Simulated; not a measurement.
# Charge state 0 of V_Al in AlP (F-43m)

One charge state (0) of a vacancy in AlP (F-43m), run in a cell of 64 host atoms with 1 Al taken out.

Calculated with an electronic-structure code; plane-wave PAW DFT, PBE; relaxation and single points of a defect supercell.

## (1) The structure

The cell holds 63 atoms: 31 Al and 32 P. Cell: a = 11.014 Å, b = 11.014 Å, c = 11.014 Å, α = 90.0°, β = 90.0°, γ = 90.0°. It derives from AlP (space group F-43m). Nearest the centre at fractional (0.500, 0.500, 0.500): P53 at 2.38 Å, P31 at 2.38 Å, P46 at 2.38 Å, P8 at 2.38 Å, Al28 at 3.89 Å, Al27 at 3.89 Å, Al58 at 3.89 Å, Al19 at 3.89 Å.

Structure file:

```xyz
63
Lattice="11.0141 0.0000 0.0000 0.0000 0.0000 -11.0141 0.0000 11.0141 0.0000" Properties=species:S:1:pos:R:3 pbc="T T T"
Al    0.0000    0.0000    0.0000
Al    0.0000    2.7535   -2.7535
Al    2.7535    2.7535    0.0000
Al    2.7535    0.0000   -2.7535
P     1.3768    4.1303   -1.3768
P     1.3768    1.3768   -4.1303
P     4.1303    1.3768   -1.3768
P     4.1303    4.1303   -4.1303
Al    0.0000    5.5071    0.0000
Al    0.0000    8.2606   -2.7535
Al    2.7535    8.2606    0.0000
Al    2.7535    5.5071   -2.7535
P     1.3768    9.6374   -1.3768
P     1.3768    6.8838   -4.1303
P     4.1303    6.8838   -1.3768
P     4.1303    9.6374   -4.1303
Al    0.0000    0.0000   -5.5071
Al    0.0000    2.7535   -8.2606
Al    2.7535    2.7535   -5.5071
Al    2.7535    0.0000   -8.2606
P     1.3768    4.1303   -6.8838
P     1.3768    1.3768   -9.6374
P     4.1303    1.3768   -6.8838
P     4.1303    4.1303   -9.6374
Al    0.0000    5.5071   -5.5071
Al    0.0000    8.2606   -8.2606
Al    2.7535    8.2606   -5.5071
Al    2.7535    5.5071   -8.2606
P     1.3768    9.6374   -6.8838
P     1.3768    6.8838   -9.6374
P     4.1303    6.8838   -6.8838
P     4.1303    9.6374   -9.6374
Al    5.5071    0.0000    0.0000
Al    5.5071    2.7535   -2.7535
Al    8.2606    2.7535    0.0000
Al    8.2606    0.0000   -2.7535
P     6.8838    4.1303   -1.3768
P     6.8838    1.3768   -4.1303
P     9.6374    1.3768   -1.3768
P     9.6374    4.1303   -4.1303
Al    5.5071    5.5071    0.0000
Al    5.5071    8.2606   -2.7535
Al    8.2606    8.2606    0.0000
Al    8.2606    5.5071   -2.7535
P     6.8838    9.6374   -1.3768
P     6.8838    6.8838   -4.1303
P     9.6374    6.8838   -1.3768
P     9.6374    9.6374   -4.1303
Al    5.5071    0.0000   -5.5071
Al    5.5071    2.7535   -8.2606
Al    8.2606    2.7535   -5.5071
Al    8.2606    0.0000   -8.2606
P     6.8838    4.1303   -6.8838
P     6.8838    1.3768   -9.6374
P     9.6374    1.3768   -6.8838
P     9.6374    4.1303   -9.6374
Al    5.5071    8.2606   -8.2606
Al    8.2606    8.2606   -5.5071
Al    8.2606    5.5071   -8.2606
P     6.8838    9.6374   -6.8838
P     6.8838    6.8838   -9.6374
P     9.6374    6.8838   -6.8838
P     9.6374    9.6374   -9.6374
```

Screening for the image-charge correction: ε∞ = 8.12, ε0 = 10.38, from a response run on this crystal (DFPT, PBE) at that run's own cell.

The cell's shortest repeat is 11.0 Å.

The run is spin-polarised, with the moment locked to 3 μB.

## (2) Relaxation, PBE

Random displacements of about 0.05 Å break the site symmetry at the start, so that the relaxation can reach a distorted minimum if there is one. Forces are taken at the zone centre alone. The moment is locked at 3 μB to get this spin state; other moments, where tried, are runs of their own.

File q0_M3.relax_smeared/input.yaml:

```yaml
crystal:
  lattice:
    - [5.50705914, 0.0, 0.0]
    - [0.0, 0.0, -5.50705914]
    - [0.0, 5.50705914, 0.0]
  atoms:
    - { symbol: Al, position: [0.0, 0.0, 0.0] }
    - { symbol: Al, position: [0.0, 0.5, 0.5] }
    - { symbol: Al, position: [0.5, 0.0, 0.5] }
    - { symbol: Al, position: [0.5, 0.5, 0.0] }
    - { symbol: P, position: [0.25, 0.25, 0.75] }
    - { symbol: P, position: [0.25, 0.75, 0.25] }
    - { symbol: P, position: [0.75, 0.25, 0.25] }
    - { symbol: P, position: [0.75, 0.75, 0.75] }
  supercell: [2, 2, 2]
  defects: [{ vacancy: 56 }]
basis:
  ecutwfc: 420
  xc_grid: 2
hamiltonian:
  xc: pbe
kpoints:
  mp_grid: { grid: [1, 1, 1] }
magnetization:
  spin_polarized: true
  initial_magnetization: 3
  spin_locking: { lock_magnetization: hard }
scf:
  occupations: { method: fermi_dirac, width: 0.01 }
  max_iter: 60
output:
  forces: true
  charged_corrections: { epsilon: 8.12, static_epsilon: 10.38 }
relax:
  f_tol: 0.01
  max_steps: 80
  random_displacement: { amplitude: 0.05, seed: 2784 }
checkpoint:
  write: "../q0_M3.relax_smeared.run"
  compress: false
  write_wavefunctions: true
  write_every: 100000
```

Started as:

```sh
$ dft run input.yaml --threads 4 --pin off --max-ram 9420MiB --backend cpu --events-out ev --progress --plain --runs-dir out
```

Numbers of over 12 decimals in the logs are rounded to 6 here.

Log:

```text
[... repeated set-up lines and file paths are left out, and long positions are rounded to six places ...]
Engine: dft, aarch64-unknown-linux-gnu
Pseudopotentials: kind: paw
Pseudopotential: Al, paw, valence charge 3, recommended cutoff 420 eV (normal), Al.paw
Pseudopotential: P, paw, valence charge 5, recommended cutoff 420 eV (normal), P.paw
Functional definition: PBE
  parameter kappa = 0.804
  parameter beta = 0.066725
  exchange = pbe_x(kappa = kappa, mu = beta*pi^2/3)
  correlation = pbe_c(beta = beta)
Crystal: 63 atoms, lattice volume = 1336.132 Å³
Basis set: ecut = 420 eV, 26001 PW (Γ), exchange–correlation on 150×150×150 points (8 copies of the dense FFT grid, shifted against one another)
Bands: 191, of which v1, the nominal top of the filled ones, is band 127 counted from 1 (126 counted from 0)
Symmetry: 1 space group operations
k-points: 1
Non-local potential: Al, projectors of the file, l = 0: 2, l = 1: 2, l = 2: 1
Non-local potential: P, projectors of the file, l = 0: 2, l = 1: 2, l = 2: 2
PAW form: soft (Blöchl's): semilocal exchange-correlation on the pseudo side does not see the compensation charge
PAW one-centre angular grid: Al, 110 points (default); XC on 64 Gauss nodes
PAW one-centre angular grid: P, 110 points (default); XC on 64 Gauss nodes
Initial density: superposition of atomic densities (chi_scale 0.1, normalization cell)
Starting moments: Σ|m| = 3 μB on 63 of 63 sites
Initial wavefunctions: pseudopotential atomic-orbital guess
Functional: x = pbe(κ = 0.804, μ = 0.219515), c = pbe(β = 0.066725)
SCF iter   1: F=—  HF=-40886.666655 eV  |F-HF|=—  |Δ(HF+E_count)|=         —  Δρ=2.37e-2 (↑2.36e-2 ↓2.37e-2)  dr2=4.07e1  dr2_m=2.47e-1  M=3.000 μB ∫|m|=3.005 μB  β_m=0.30  ethr=3.10e-3  ⟨swp⟩=9.0  Hψ=2125  notcnv=0  defer=68
preconditioner: auto → Resta (q_TF=auto, 2.067 Å⁻¹)  ε∞=4.5  [insulator: Δε(μ)=0.717 eV  Ē_g=8.671 eV  σ=0.010 eV  W_gap=1.00  n_scr=202 (ndim 8)  ℏωp=16.2 eV  f_vac=0.000  D(μ)=0.00/eV (n_scr^D=0)  ε∞_Penn≈4.5]
spin=Collinear: Resta preconditioning applied to the charge; magnetization (m = ρ↑ − ρ↓) channel mixes plain (no charge-response kernel on spin).
SCF iter   2: F=—  HF=-40880.474538 eV  |F-HF|=—  |Δ(HF+E_count)|=    6.19e0  Δρ=1.68e-2 (↑1.68e-2 ↓1.68e-2)  dr2=1.89e1  dr2_m=1.24e-1  M=3.000 μB ∫|m|=3.008 μB  β_m=0.62  ethr=3.10e-3  ⟨swp⟩=2.0  Hψ=591  notcnv=0  defer=117
SCF iter   3: F=—  HF=-40876.041627 eV  |F-HF|=—  |Δ(HF+E_count)|=    4.43e0  Δρ=2.84e-3 (↑2.74e-3 ↓2.84e-3)  dr2=3.74e-1  dr2_m=4.36e-3  M=3.000 μB ∫|m|=3.142 μB  β_m=0.78  ethr=3.10e-3  ⟨swp⟩=3.0  Hψ=539  notcnv=0  defer=117
SCF iter   4: F=—  HF=-40876.142841 eV  |F-HF|=—  |Δ(HF+E_count)|=   1.01e-1  Δρ=5.17e-4 (↑5.17e-4 ↓5.05e-4)  dr2=3.18e-2  dr2_m=8.05e-5  M=3.000 μB ∫|m|=3.197 μB  β_m=0.81  ethr=1.48e-4  ⟨swp⟩=2.5  Hψ=596  notcnv=0  defer=117
SCF iter   5: F=—  HF=-40876.156540 eV  |F-HF|=—  |Δ(HF+E_count)|=   1.37e-2  Δρ=2.33e-4 (↑2.23e-4 ↓2.33e-4)  dr2=5.46e-3  dr2_m=1.78e-5  M=3.000 μB ∫|m|=3.208 μB  β_m=0.90  ethr=1.26e-5  ⟨swp⟩=3.0  Hψ=495  notcnv=0  defer=117
SCF iter   6: F=—  HF=-40876.161091 eV  |F-HF|=—  |Δ(HF+E_count)|=   4.55e-3  Δρ=7.35e-5 (↑7.07e-5 ↓7.35e-5)  dr2=4.18e-4  dr2_m=3.98e-7  M=3.000 μB ∫|m|=3.209 μB  β_m=0.95  ethr=2.16e-6  ⟨swp⟩=2.5  Hψ=467  notcnv=0  defer=117
SCF iter   7: F=—  HF=-40876.160895 eV  |F-HF|=—  |Δ(HF+E_count)|=   1.96e-4  Δρ=1.63e-5 (↑1.53e-5 ↓1.63e-5)  dr2=3.23e-5  dr2_m=7.96e-8  M=3.000 μB ∫|m|=3.210 μB  β_m=0.87  ethr=1.65e-7  ⟨swp⟩=2.0  Hψ=581  notcnv=0  defer=117
SCF iter   8: F=-40876.160904 eV  HF=-40876.160904 eV  |F-HF|=4.81e-7  |Δ(HF+E_count)|=   9.14e-6  Δρ=3.68e-6 (↑3.39e-6 ↓3.68e-6)  dr2=1.29e-6  dr2_m=1.04e-8  M=3.000 μB ∫|m|=3.210 μB  ethr=9.88e-10  ⟨swp⟩=3.0  Hψ=1308  notcnv=0
SCF 1 converged in 8 iterations: F = -40876.160904 eV  dr2 = 1.29e-6
  greatest PAW one-centre occupation: 0.800 electrons in one spin orbital (limit 2), on the P atom at site 45 (counted from 0), in its partial waves of l = 0
relax step   1: F+E_penalty+E_count = -40876.16090418 eV  Δ(F+E_penalty+E_count) = +0.000e0 eV  max|allowed force component| = 9.263e-1 eV/Å  Δτ_max = 0.0000 Å  (8 SCF iters, dr2 threshold 2.50e-6 eV, accepted)
[... the SCF cycles and remarks between the steps are left out from here to the last step ...]
relax step   2: F+E_penalty+E_count = -40876.85290456 eV  Δ(F+E_penalty+E_count) = -6.920e-1 eV  max|allowed force component| = 3.093e-1 eV/Å  Δτ_max = 0.0659 Å  (6 SCF iters, dr2 threshold 5.36e-5 eV, accepted)
relax step   3: F+E_penalty+E_count = -40876.92427334 eV  Δ(F+E_penalty+E_count) = -7.137e-2 eV  max|allowed force component| = 5.830e-2 eV/Å  Δτ_max = 0.0850 Å  (6 SCF iters, dr2 threshold 5.98e-6 eV, accepted)
relax step   4: F+E_penalty+E_count = -40876.93178934 eV  Δ(F+E_penalty+E_count) = -7.516e-3 eV  max|allowed force component| = 1.622e-2 eV/Å  Δτ_max = 0.0391 Å  (6 SCF iters, dr2 threshold 2.12e-7 eV, accepted)
SCF iter   1: F=—  HF=-40876.932652 eV  |F-HF|=—  |Δ(HF+E_count)|=         —  Δρ=3.74e-5 (↑3.68e-5 ↓3.74e-5)  dr2=1.39e-4  dr2_m=1.23e-6  M=3.000 μB ∫|m|=3.212 μB  β_m=0.30  ethr=3.33e-7  ⟨swp⟩=5.0  Hψ=893  notcnv=0  defer=117
SCF iter   2: F=—  HF=-40876.932629 eV  |F-HF|=—  |Δ(HF+E_count)|=   2.30e-5  Δρ=2.63e-5 (↑2.61e-5 ↓2.63e-5)  dr2=5.69e-5  dr2_m=6.29e-7  M=3.000 μB ∫|m|=3.213 μB  β_m=0.59  ethr=5.50e-8  ⟨swp⟩=1.5  Hψ=441  notcnv=0  defer=117
SCF iter   3: F=—  HF=-40876.931995 eV  |F-HF|=—  |Δ(HF+E_count)|=   6.34e-4  Δρ=6.37e-6 (↑6.11e-6 ↓6.37e-6)  dr2=3.16e-6  dr2_m=4.79e-8  M=3.000 μB ∫|m|=3.213 μB  β_m=0.78  ethr=2.25e-8  ⟨swp⟩=2.0  Hψ=423  notcnv=0  defer=117
SCF iter   4: F=—  HF=-40876.931995 eV  |F-HF|=—  |Δ(HF+E_count)|=   3.78e-8  Δρ=1.38e-6 (↑1.38e-6 ↓1.37e-6)  dr2=2.90e-7  dr2_m=3.03e-9  M=3.000 μB ∫|m|=3.213 μB  β_m=0.78  ethr=1.25e-9  ⟨swp⟩=2.0  Hψ=497  notcnv=0  defer=117
SCF iter   5: F=-40876.931995 eV  HF=-40876.931995 eV  |F-HF|=6.40e-9  |Δ(HF+E_count)|=   2.19e-9  Δρ=6.69e-7 (↑5.75e-7 ↓6.69e-7)  dr2=2.95e-8  dr2_m=6.03e-10  M=3.000 μB ∫|m|=3.213 μB  ethr=3.95e-11  ⟨swp⟩=4.5  Hψ=1041  notcnv=0
SCF 5 converged in 5 iterations: F = -40876.931995 eV  dr2 = 2.95e-8
relax step   5: F+E_penalty+E_count = -40876.93199477 eV  Δ(F+E_penalty+E_count) = -2.054e-4 eV  max|allowed force component| = 7.697e-4 eV/Å  Δτ_max = 0.0017 Å  (5 SCF iters, accepted)
NSCF: frozen V_eff on 1 k-points
the band table was solved once a step of the walk had ended and its energy, with any forces and stress, was formed, with the checks that follow a solve (2415 applications of the Hamiltonian). They found nothing against the state; [...]
SCF converged after 5 iterations
Magnetization: 3.0000 μB (128.0000 up, 125.0000 down)
Absolute magnetization: 3.2174 μB (∫|ρ↑−ρ↓|, with the PAW one-centre terms)
Spin contamination: 0.0118 ħ² per cell (⟨S²⟩ above its minimum at these occupations)
Per-site moments (μB) at R_I (Å): [(0.000276203, 0.983215), (-0.000607473, 0.981780), (-0.000607641, 0.981779), [... 60 left out ...]
Free energy (F): -40876.931995 eV
Harris-Foulkes:  -40876.931995 eV  (|F-HF|=6.40e-9)
Internal energy: -40876.931995 eV  (E = F + TS)
E sigma→0 (E₀):  -40876.931995 eV
Fermi energy:    5.052845 (↑ 5.564886, ↓ 4.940279) eV
--- Per-component energies (eV) ---
  E_band       = 78.218789
  E_kinetic    = 2962.419544
  E_local      = -2785.914572  (includes V_loc(G=0)·N_el)
  E_nonlocal   = 1409.937938
  E_hartree    = 844.316665
  E_xc         = -3198.976655
  E_vxc        = -2839.066143  (∫ρ·V_xc dr)
  E_paw        = -32711.230360  (= ΣΔE_a)
  E_vpaw       = -357.791215  (= ΣTr[D̂ρ^β])
  E_aug_tail   = 0.000032  (compensation charges beyond the density's cutoff)
  E_ewald      = -7397.484588
  E_smearing   = -0.000000  (= −TS)
  E_closure    = -0.000000  (closes the sum)
  Σ components = -40876.931995   (vs F -40876.931995, Δ=0.00e0)
--- Forces (eV/Å), atoms counted from 1 ---
  atom   1  Al    -0.00004737    -0.00012229    -0.00008281
  atom   2  Al    -0.00033177    -0.00005977    -0.00008861
  [... 5 atoms left out ...]
  atom   8  P      0.00022008     0.00017303    -0.00029812
  [... 10 atoms left out ...]
  atom  19  Al     0.00003187     0.00016415     0.00076977
  [... 7 atoms left out ...]
  atom  27  Al     0.00004848    -0.00014155    -0.00026369
  atom  28  Al     0.00005098     0.00070771     0.00007721
  [... 2 atoms left out ...]
  atom  31  P      0.00020313    -0.00029260     0.00028027
  [... 10 atoms left out ...]
  atom  42  Al    -0.00012288    -0.00001023    -0.00001108
  [... 3 atoms left out ...]
  atom  46  P      0.00008176     0.00012427     0.00019158
  [... 6 atoms left out ...]
  atom  53  P     -0.00017212     0.00004816     0.00006731
  [... 3 atoms left out ...]
  atom  57  Al    -0.00019489    -0.00011297     0.00005112
  atom  58  Al     0.00006763     0.00000464    -0.00023374
  [... 5 atoms left out ...]
  max |Σ_I F_I| component: 1.06e-5 eV/Å
--- Band table (eV) ---
  k-point 0 ↑: bands = ["-6.6880", "-5.8562", "-5.8562", "-5.8548", [... 183 left out ...] "10.6540", "10.6613", "10.6613", "10.6613"]
  k-point 0 ↓: bands = ["-6.6503", "-5.8327", "-5.8327", "-5.8087", [... 183 left out ...] "10.6742", "10.6746", "10.6747", "10.6747"]
--- Relaxed structure (5 steps of the walk, 5 accepted, 0 SCFs on fresh bases) ---
  F+E_penalty+E_count = -40876.93199477 eV   max|allowed force component| = 7.697e-4 eV/Å
  atoms:
    - { symbol: Al, position: [0.000165, 0.000253, 0.000540] }
    - { symbol: Al, position: [0.000203, 0.250305, 0.250598] }
    [... 5 atoms left out ...]
    - { symbol: P, position: [0.372163, 0.372252, 0.372536] }
    [... 10 atoms left out ...]
    - { symbol: Al, position: [0.250904, 0.501043, 0.251274] }
    [... 7 atoms left out ...]
    - { symbol: Al, position: [0.250903, 0.499474, 0.749805] }
    - { symbol: Al, position: [0.250899, 0.749522, 0.499752] }
    [... 2 atoms left out ...]
    - { symbol: P, position: [0.372160, 0.628261, 0.628542] }
    [... 10 atoms left out ...]
    - { symbol: Al, position: [0.499398, 0.251000, 0.749794] }
    [... 3 atoms left out ...]
    - { symbol: P, position: [0.628135, 0.372287, 0.628507] }
    [... 6 atoms left out ...]
    - { symbol: P, position: [0.628153, 0.628243, 0.372551] }
    [... 3 atoms left out ...]
    - { symbol: Al, position: [0.500946, 0.749518, 0.749806] }
    - { symbol: Al, position: [0.749421, 0.501025, 0.749793] }
    [... 5 atoms left out ...]
```

Elapsed: 46 s, on 4 threads of Arm Neoverse V2, shared host; peak memory 1.7 GiB; 3 min of CPU time.

Relaxation path:

```tsv
step	energy less that of the first step (eV)	largest force component (eV/Å)
1	0.0000	0.9263
2	-0.6920	0.3093
3	-0.7634	0.0583
4	-0.7709	0.0162
5	-0.7711	0.0008
```

The atoms that moved most (Å, from the sites as typed, ahead of the random displacement, the mean shift of all atoms taken out):

```tsv
atom	dx	dy	dz	length
P31	-0.033	0.033	-0.033	0.057
P8	-0.033	-0.033	0.033	0.057
P53	0.033	-0.033	-0.033	0.057
P46	0.033	0.033	0.033	0.057
Al44	-0.008	-0.009	-0.008	0.014
Al19	0.008	0.008	-0.009	0.014
Al58	-0.008	-0.008	-0.008	0.014
Al50	-0.009	0.008	0.008	0.014
```

The largest force component ends at 0.0008 eV/Å, within the tolerance of 0.01 eV/Å. The energy fell by 0.77 eV, counted from the randomly displaced start.

The atoms nearest to the centre after the run:

```tsv
atom	distance (Å)
P8	2.436
P53	2.441
P46	2.444
P31	2.446
Al34	3.876
Al19	3.877
Al12	3.879
Al51	3.880
Al50	3.880
Al44	3.882
Al28	3.883
Al42	3.885
Al27	3.886
Al59	3.886
Al58	3.888
Al57	3.889
```

(Continued in part 2 of 2.)

[Logs are printed without paths, hosts, clocks, repeated set-up lines and the standing remarks that a program may print on its own settings, such as how far it seeks lower states.]

[Hosts, paths, dates, database ids (printed as entryN), source tags and the programs' standing remarks are cut or masked in the printed files.]

[A defect's name tells the site on which it was built; relaxed atoms can leave that site.]

[For some hosts the program warned that the k-mesh of the response run may be too coarse for force constants and the static dielectric constant; such warnings are not shown here.]
